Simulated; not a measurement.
# CeSiI: parallel and opposed starts, part 2 of 3

A self-consistent run ends on one state, which hangs on the start. Several orders of CeSiI are therefore started and their energies compared.

Plane-wave spin-polarised DFT; first run at PBE with U = 6 eV on Ce f; each input names its own settings.

So far, largest site moment (μB): step 2 (start 1: ferro ++) 0.989.

In doubt: a part-filled 4f shell, where there is one, can sit in one of many states, so energies may not be the lowest and differences between runs may mislead.

## Step 3: Order 2, typed as antiferro +−

Level of this step: PBE with U = 6 eV on Ce f; plane-wave spin-polarised DFT, collinear, default PAW files, self-consistent single point.

Now an order with opposed moments, at the same cutoff and smearing.

To compare like with like, the orbital state of the lowest run so far is carried over.

File input.yaml:

```yaml
crystal:
  lattice:
    - [4.1976715464, 0.0, 0.0]
    - [-2.0988357732, 3.635290196, 0.0]
    - [0.0, 0.0, 12.16839672]
  atoms:
    - { symbol: Ce, position: [0.0, 0.0, 0.835244], spin: 1.0 }
    - { symbol: Ce, position: [0.0, 0.0, 0.164756], spin: -1.0 }
    - { symbol: Si, position: [0.33333333, 0.66666667, 0.99491056] }
    - { symbol: Si, position: [0.66666667, 0.33333333, 0.00508944] }
    - { symbol: I, position: [0.33333333, 0.66666667, 0.34240298] }
    - { symbol: I, position: [0.66666667, 0.33333333, 0.65759702] }
magnetization:
  spin_polarized: true
kpoints:
  mp_grid: { grid: [8, 8, 4] }
hamiltonian:
  xc: pbe
  hubbard:
    occupation_matrices:
      a0_more:
        matrix:
          - [0.0043, 0.0, 0.0, -0.0001, 0.0001, 0.0, -0.0012]
          - [0.0, 0.1582, 0.2636, 0.0251, 0.0159, -0.2389, -0.0002]
          - [0.0, 0.2636, 0.4625, 0.0449, 0.0251, -0.4138, 0.0001]
          - [-0.0001, 0.0251, 0.0449, 0.012, 0.0021, -0.0396, 0.0]
          - [0.0001, 0.0159, 0.0251, 0.0021, 0.0095, -0.0228, 0.0]
          - [0.0, -0.2389, -0.4138, -0.0396, -0.0228, 0.377, 0.0]
          - [-0.0012, -0.0002, 0.0001, 0.0, 0.0, 0.0, 0.0062]
      a0_less:
        matrix:
          - [0.0041, 0.0, 0.0, 0.0, 0.0, 0.0, -0.0012]
          - [0.0, 0.0046, -0.0001, 0.0, 0.001, 0.0002, 0.0]
          - [0.0, -0.0001, 0.0045, 0.001, 0.0, 0.0003, 0.0]
          - [0.0, 0.0, 0.001, 0.0073, -0.0001, 0.0001, 0.0]
          - [0.0, 0.001, 0.0, -0.0001, 0.0074, 0.0001, 0.0001]
          - [0.0, 0.0002, 0.0003, 0.0001, 0.0001, 0.0021, 0.0]
          - [-0.0012, 0.0, 0.0, 0.0, 0.0001, 0.0, 0.0058]
      a1_more:
        matrix:
          - [0.0043, 0.0, 0.0, -0.0001, 0.0001, 0.0, -0.0012]
          - [0.0, 0.1582, 0.2636, 0.0251, 0.0159, -0.2389, -0.0002]
          - [0.0, 0.2636, 0.4625, 0.0449, 0.0251, -0.4138, 0.0001]
          - [-0.0001, 0.0251, 0.0449, 0.012, 0.0021, -0.0396, 0.0]
          - [0.0001, 0.0159, 0.0251, 0.0021, 0.0095, -0.0228, 0.0]
          - [0.0, -0.2389, -0.4138, -0.0396, -0.0228, 0.377, 0.0]
          - [-0.0012, -0.0002, 0.0001, 0.0, 0.0, 0.0, 0.0062]
      a1_less:
        matrix:
          - [0.0041, 0.0, 0.0, 0.0, 0.0, 0.0, -0.0012]
          - [0.0, 0.0046, -0.0001, 0.0, 0.001, 0.0002, 0.0]
          - [0.0, -0.0001, 0.0045, 0.001, 0.0, 0.0003, 0.0]
          - [0.0, 0.0, 0.001, 0.0073, -0.0001, 0.0001, 0.0]
          - [0.0, 0.001, 0.0, -0.0001, 0.0074, 0.0001, 0.0001]
          - [0.0, 0.0002, 0.0003, 0.0001, 0.0001, 0.0021, 0.0]
          - [-0.0012, 0.0, 0.0, 0.0, 0.0001, 0.0, 0.0058]
    sites:
      - { site: 0, l: f, u_eff: 6.0, starting_ns: [{ spin: up, occupation_matrix: a0_more }, { spin: down, occupation_matrix: a0_less }] }
      - { site: 1, l: f, u_eff: 6.0, starting_ns: [{ spin: up, occupation_matrix: a1_less }, { spin: down, occupation_matrix: a1_more }] }
scf:
  occupations: { method: fermi_dirac, width: 0.1 }
  lower_state_search: "off"
checkpoint:
  write: ground.run
  compress: false
  write_wavefunctions: false
  write_every: 100000
```

On the command line:

```console
dft run input.yaml --threads 4 --pin off --max-ram 8192MiB --backend cpu --events-out ev --progress --plain --runs-dir out
```

Numbers of over 12 decimals in the logs are rounded to 6 here.

Output:

```text
Warning: crystal.symmetry: narrowed to the stabiliser of the occupation matrices — unitary ops 6 → 1, anti-unitary 6 → 1; lowered by the specified shells (site 0, l: f), (site 1, l: f); largest admitted image defect 2.2e-16, smallest excluded 9.5e-5 — at a rounding scale rather than a splitting's, so precision (not physics) most likely lowered the group: (i) a fixed point transcribed at too few decimals — re-emit the block at full precision (to 7 decimals or more, rounded to nearest) from a symmetrised source (a converged report's `n_mat` / `n_mat_spinor`) (of a frozen-density pass: in the run whose state it reads); [rest of the remark cut]
[...]
band count auto-derived: 52, from the close of a first SCF at 41 (N_el = 66.0; filled up to band 33; 41 by the electrons, moments and atoms)
[...]
Crystal: 6 atoms, lattice volume = 185.687 Å³
Basis set: ecut = 420 eV, 3599 PW (Γ)
Bands: 41, of which v1, the nominal top of the filled ones, is band 33 counted from 1 (32 counted from 0)
Symmetry: 1 space group operations
k-points: 132 of 256 (time reversal used)
[...]
Starting moments: Σ|m| = 2 μB on 2 of 6 sites
[...]
SCF iter   1: F=—  HF=-29511.332146 eV  |F-HF|=—  |Δ(HF+E_count)|=         —  Δρ=9.24e-2 (↑9.24e-2 ↓9.24e-2)  dr2=8.99e2  dr2_m=1.20e0  M=-0.000 μB ∫|m|=2.218 μB  β_m=1.00  ethr=3.10e-3  ⟨swp⟩=14.3  Hψ=69964  notcnv=0
[...]
SCF iter   7: F=—  HF=-29453.732977 eV  |F-HF|=—  |Δ(HF+E_count)|=   9.69e-2  Δρ=5.05e-3 (↑5.05e-3 ↓5.05e-3)  dr2=4.00e-1  dr2_m=5.41e-4  M=-0.000 μB ∫|m|=2.202 μB  β_m=0.30  ethr=1.88e-3  ⟨swp⟩=9.8  Hψ=42240  notcnv=0  defer=567
[...]
spin-set hold released at iteration 7 (site moments contracting): the magnetisation degrees of freedom join the quasi-Newton model from the next iteration; the mixer history was flushed
SCF iter   8: F=—  HF=-29453.631884 eV  |F-HF|=—  |Δ(HF+E_count)|=   1.01e-1  Δρ=3.68e-3 (↑3.68e-3 ↓3.68e-3)  dr2=2.68e-1  dr2_m=1.42e-4  M=0.000 μB ∫|m|=2.205 μB  β_m=0.57  ethr=6.07e-4  ⟨swp⟩=6.2  Hψ=18867  notcnv=0  defer=154
[...]
SCF iter  17: F=-29453.627650 eV  HF=-29453.627650 eV  |F-HF|=3.91e-8  |Δ(HF+E_count)|=   2.06e-7  Δρ=1.76e-6 (↑1.75e-6 ↓1.76e-6)  dr2=2.50e-8  dr2_m=5.69e-10  M=-0.000 μB ∫|m|=2.209 μB  ethr=1.52e-10  ⟨swp⟩=20.2  Hψ=78954  notcnv=0
SCF 1, on 41 bands, converged in 17 iterations: F = -29453.627650 eV; the run's SCF on all bands comes behind
[...]
The result of the SCF on 41 bands, without forces or a stress, told ahead of the SCF on all bands, whose result is the run's:
SCF converged after 17 iterations
Magnetization: -0.0000 μB (33.0000 up, 33.0000 down)
Absolute magnetization: 2.1761 μB (∫|ρ↑−ρ↓|, with the PAW one-centre terms)
[...]
Per-site moments (μB) at R_I (Å): [(0.996921, 1.281295), (-0.996921, 1.281295), (-0.000456206, 1.001010), (0.000456093, 1.001010), (0.00739027, 1.339599), (-0.00739038, 1.339599)]
Free energy (F): -29453.627650 eV
[...]
Internal energy: -29453.581392 eV  (E = F + TS)
E sigma→0 (E₀):  -29453.604521 eV
Entropy (-TS):   -0.046258 eV (-7.710 meV/atom)
Fermi energy:    9.113934 eV
[...]
--- Specified on-site occupations, and those of the state reported ---
  electrons in the specified blocks: 2.1310 specified, 2.1305 found
  site 1 (l=f) ↓: largest change of an orbital's occupation 0.0003; electrons 1.0297 specified, 1.0296 found; spectral distance 0.0001
  site 0 (l=f) ↑: largest change of an orbital's occupation 0.0003; electrons 1.0297 specified, 1.0296 found; spectral distance 0.0001
[...]
--- Band table (eV; the first three rows and the last of 264) ---
  k-point 0 ↑: bands = [... 29 lower, 6.8805, 6.9141, 7.8841, 8.4287, 8.6669, 8.7624, 10.1194, 10.1608, ... 4 higher]
  k-point 1 ↑: bands = [... 29 lower, 6.9069, 6.9403, 7.8618, 8.5603, 8.6629, 8.7581, 10.1130, 10.1537, ... 4 higher]
  k-point 2 ↑: bands = [... 29 lower, 6.9287, 6.9622, 7.8492, 8.6588, 8.6710, 8.7538, 10.1068, 10.1469, ... 4 higher]
  k-point 131 ↓: bands = [... 29 lower, 6.5296, 6.8727, 7.4352, 7.4513, 10.5801, 11.0708, 11.3328, 11.8261, ... 4 higher]
Bands: 52, of which v1, the nominal top of the filled ones, is band 33 counted from 1 (32 counted from 0)
[...]
Starting moments: Σ|m| = 2 μB on 2 of 6 sites; this step starts from the density that it was given
iter 1 solved again at ethr=3.20e-7 eV; its pass at ethr=3.10e-3 eV (dr2=2.11e-4 eV) is discarded
SCF iter   1: F=—  HF=-29453.627650 eV  |F-HF|=—  |Δ(HF+E_count)|=         —  Δρ=1.87e-6 (↑1.85e-6 ↓1.87e-6)  dr2=2.62e-8  dr2_m=6.72e-10  M=-0.000 μB ∫|m|=2.209 μB  β_m=0.30  ethr=3.20e-7  ⟨swp⟩=3.3  Hψ=98383  notcnv=0
eigensolver tolerance schedule: the retry pair's looser diagonalisation over-reported the residual by 8068.39 of it (diagonalisation noise at 4.99 of the residual, at the tolerance the schedule requests for it); recorded, not acted on — ethr = c·dr2/N_el stays at c = 1.0e-1
[...]
spin=Collinear: Resta preconditioning applied to the charge; magnetization (m = ρ↑ − ρ↓) channel mixes plain (no charge-response kernel on spin).
SCF iter   2: F=-29453.627650 eV  HF=-29453.627650 eV  |F-HF|=3.25e-8  |Δ(HF+E_count)|=   1.68e-7  Δρ=1.38e-6 (↑1.38e-6 ↓1.38e-6)  dr2=1.51e-8  dr2_m=5.24e-10  M=0.000 μB ∫|m|=2.209 μB  ethr=3.97e-11  ⟨swp⟩=10.7  Hψ=73163  notcnv=0
SCF 2 converged in 2 iterations: F = -29453.627650 eV  dr2 = 1.51e-8
SCF converged after 19 iterations (17 of them on 41 bands)
Magnetization: 0.0000 μB (33.0000 up, 33.0000 down)
Absolute magnetization: 2.1761 μB (∫|ρ↑−ρ↓|, with the PAW one-centre terms)
[...]
Per-site moments (μB) at R_I (Å): [(0.996921, 1.281295), (-0.996921, 1.281295), (-0.000456146, 1.001010), (0.000456042, 1.001010), (0.00739031, 1.339599), (-0.0073904, 1.339599)]
Free energy (F): -29453.627650 eV
[...]
Internal energy: -29453.581392 eV  (E = F + TS)
E sigma→0 (E₀):  -29453.604521 eV
Entropy (-TS):   -0.046258 eV (-7.710 meV/atom)
Fermi energy:    9.113927 eV
[...]
--- Specified on-site occupations, and those of the state reported ---
  electrons in the specified blocks: 2.1310 specified, 2.1305 found
[...]
--- Band table (eV; the first three rows and the last of 264) ---
  k-point 0 ↑: bands = [... 29 lower, 6.8806, 6.9141, 7.8841, 8.4287, 8.6669, 8.7624, 10.1194, 10.1608, ... 15 higher]
  k-point 1 ↑: bands = [... 29 lower, 6.9069, 6.9403, 7.8618, 8.5603, 8.6629, 8.7581, 10.1130, 10.1537, ... 15 higher]
  k-point 2 ↑: bands = [... 29 lower, 6.9287, 6.9622, 7.8492, 8.6588, 8.6710, 8.7538, 10.1068, 10.1469, ... 15 higher]
  k-point 131 ↓: bands = [... 29 lower, 6.5296, 6.8727, 7.4351, 7.4513, 10.5801, 11.0708, 11.3328, 11.8261, ... 15 higher]
Occupation matrices written to <dir>
```

The job ended after 2.7 min (4 threads of Arm Neoverse V2, shared host; peak memory 2.3 GiB).

Site moment by atom:

```csv
atom,site moment (μB)
Ce1,0.997
Ce2,-0.997
Si3,0.000
Si4,0.000
I5,0.007
I6,-0.007
```

The run ends antiferromagnetic, with moments up to 0.997 μB, 0.197 meV an atom below the first run in free energy.

## Step 4: Start 3: antiferro q=(0,1/2,0) +−+−

Wavevectors q are in fractions of the reciprocal vectors of the first cell as typed.

The shells start from the occupation matrices of the lowest run so far, in the hope that the orders share one orbital state.

The cell is doubled to 12 atoms to hold this order.

File input.yaml:

```yaml
crystal:
  lattice:
    - [4.1976715464, 0.0, 0.0]
    - [-4.1976715464, 7.270580392, 0.0]
    - [0.0, 0.0, 12.16839672]
  atoms:
    - { symbol: Ce, position: [0.0, 0.0, 0.835244], spin: 1.0 }
    - { symbol: Ce, position: [0.0, 0.5, 0.835244], spin: -1.0 }
    - { symbol: Ce, position: [0.0, 0.0, 0.164756], spin: 1.0 }
    - { symbol: Ce, position: [0.0, 0.5, 0.164756], spin: -1.0 }
    - { symbol: Si, position: [0.33333333, 0.333333335, 0.99491056] }
    - { symbol: Si, position: [0.33333333, 0.833333335, 0.99491056] }
    - { symbol: Si, position: [0.66666667, 0.166666665, 0.00508944] }
    - { symbol: Si, position: [0.66666667, 0.666666665, 0.00508944] }
    - { symbol: I, position: [0.33333333, 0.333333335, 0.34240298] }
    - { symbol: I, position: [0.33333333, 0.833333335, 0.34240298] }
    - { symbol: I, position: [0.66666667, 0.166666665, 0.65759702] }
    - { symbol: I, position: [0.66666667, 0.666666665, 0.65759702] }
magnetization:
  spin_polarized: true
kpoints:
  mp_grid: { grid: [8, 4, 4] }
hamiltonian:
  xc: pbe
  hubbard:
    occupation_matrices:
      a0_more:
        matrix:
          - [0.0043, 0.0, 0.0, -0.0001, 0.0001, 0.0, -0.0012]
          - [0.0, 0.1581, 0.2636, 0.0252, 0.016, -0.2389, -0.0002]
          - [0.0, 0.2636, 0.4624, 0.045, 0.0252, -0.4137, 0.0001]
          - [-0.0001, 0.0252, 0.045, 0.012, 0.0021, -0.0397, 0.0]
          - [0.0001, 0.016, 0.0252, 0.0021, 0.0095, -0.0229, -0.0001]
          - [0.0, -0.2389, -0.4137, -0.0397, -0.0229, 0.3771, 0.0]
          - [-0.0012, -0.0002, 0.0001, 0.0, -0.0001, 0.0, 0.0062]
      a0_less:
        matrix:
          - [0.0041, 0.0, 0.0, 0.0, 0.0, 0.0, -0.0012]
          - [0.0, 0.0046, -0.0002, 0.0, 0.0011, 0.0002, 0.0]
          - [0.0, -0.0002, 0.0044, 0.001, 0.0, 0.0003, 0.0]
          - [0.0, 0.0, 0.001, 0.0073, -0.0001, 0.0001, 0.0]
          - [0.0, 0.0011, 0.0, -0.0001, 0.0074, 0.0001, 0.0001]
          - [0.0, 0.0002, 0.0003, 0.0001, 0.0001, 0.0021, 0.0]
          - [-0.0012, 0.0, 0.0, 0.0, 0.0001, 0.0, 0.0058]
      a1_more:
        matrix:
          - [0.0043, 0.0, 0.0, -0.0001, 0.0001, 0.0, -0.0012]
          - [0.0, 0.1581, 0.2636, 0.0252, 0.016, -0.2389, -0.0002]
          - [0.0, 0.2636, 0.4624, 0.0451, 0.0252, -0.4137, 0.0001]
          - [-0.0001, 0.0252, 0.0451, 0.012, 0.0021, -0.0397, 0.0]
          - [0.0001, 0.016, 0.0252, 0.0021, 0.0095, -0.0229, -0.0001]
          - [0.0, -0.2389, -0.4137, -0.0397, -0.0229, 0.3771, 0.0]
          - [-0.0012, -0.0002, 0.0001, 0.0, -0.0001, 0.0, 0.0062]
      a1_less:
        matrix:
          - [0.0041, 0.0, 0.0, 0.0, 0.0, 0.0, -0.0012]
          - [0.0, 0.0046, -0.0002, 0.0, 0.0011, 0.0002, 0.0]
          - [0.0, -0.0002, 0.0044, 0.001, 0.0, 0.0003, 0.0]
          - [0.0, 0.0, 0.001, 0.0073, -0.0001, 0.0001, 0.0]
          - [0.0, 0.0011, 0.0, -0.0001, 0.0074, 0.0001, 0.0001]
          - [0.0, 0.0002, 0.0003, 0.0001, 0.0001, 0.0021, 0.0]
          - [-0.0012, 0.0, 0.0, 0.0, 0.0001, 0.0, 0.0058]
    sites:
      - { site: 0, l: f, u_eff: 6.0, starting_ns: [{ spin: up, occupation_matrix: a0_more }, { spin: down, occupation_matrix: a0_less }] }
      - { site: 1, l: f, u_eff: 6.0, starting_ns: [{ spin: up, occupation_matrix: a0_less }, { spin: down, occupation_matrix: a0_more }] }
      - { site: 2, l: f, u_eff: 6.0, starting_ns: [{ spin: up, occupation_matrix: a1_more }, { spin: down, occupation_matrix: a1_less }] }
      - { site: 3, l: f, u_eff: 6.0, starting_ns: [{ spin: up, occupation_matrix: a1_less }, { spin: down, occupation_matrix: a1_more }] }
scf:
  occupations: { method: fermi_dirac, width: 0.1 }
  lower_state_search: "off"
checkpoint:
  write: ground.run
  compress: false
  write_wavefunctions: false
  write_every: 100000
```

Output:

```text
[...]
Crystal: 12 atoms, lattice volume = 371.373 Å³
Basis set: ecut = 420 eV, 7235 PW (Γ)
Bands: 82, of which v1, the nominal top of the filled ones, is band 66 counted from 1 (65 counted from 0)
Symmetry: 1 space group operations
k-points: 68 of 128 (time reversal used)
[...]
Starting moments: Σ|m| = 4 μB on 4 of 12 sites
[...]
k-point 0 ↑: bands = [... 62 lower, 7.2863, 7.4517, 7.8839, 8.4313, 8.6669, 8.7612, 10.1181, 10.1649, ... 32 higher]
  k-point 1 ↑: bands = [... 62 lower, 7.3732, 7.4598, 7.8616, 8.5629, 8.6628, 8.7570, 10.1116, 10.1579, ... 32 higher]
  k-point 2 ↑: bands = [... 62 lower, 7.4563, 7.4648, 7.8490, 8.6588, 8.6735, 8.7527, 10.1053, 10.1511, ... 32 higher]
  k-point 67 ↓: bands = [... 62 lower, 7.4731, 7.4739, 9.2608, 9.3201, 9.3489, 9.4566, 10.8980, 10.9093, ... 32 higher]
Occupation matrices written to <dir>
[key lines of the parts left out:]
SCF converged after 22 iterations (20 of them on 82 bands)
Magnetization: 0.0000 μB (66.0000 up, 66.0000 down)
Free energy (F): -58907.255441 eV
Fermi energy:    9.112277 eV
```

Wall time 4.1 min (4 threads); peak memory 3.9 GiB; 16 min of CPU time.

Site moment by atom:

```csv
atom,site moment (μB)
Ce1,0.996
Ce2,-0.996
Ce3,0.996
Ce4,-0.996
Si5,0.001
Si6,-0.001
Si7,-0.001
Si8,0.001
I9,0.002
I10,-0.002
I11,-0.002
I12,0.002
```

The run ends antiferromagnetic, with moments up to 0.996 μB, 0.209 meV an atom below the first run in free energy.

[end of part 2 of 3]

[Logs and program files are shortened in this print: banners, set-up blocks, solver, clock and traceback lines can be left out without a mark of their own.]

[Logs are printed without paths, hosts, clocks, repeated set-up lines and the standing remarks that a program may print on its own settings, such as how far it seeks lower states.]

[Hosts, paths, dates, database ids (printed as entryN), source tags and the programs' standing remarks are cut or masked in the printed files.]

[Where a cell is said to come from a database of computed structures, the database is the Materials Project.]
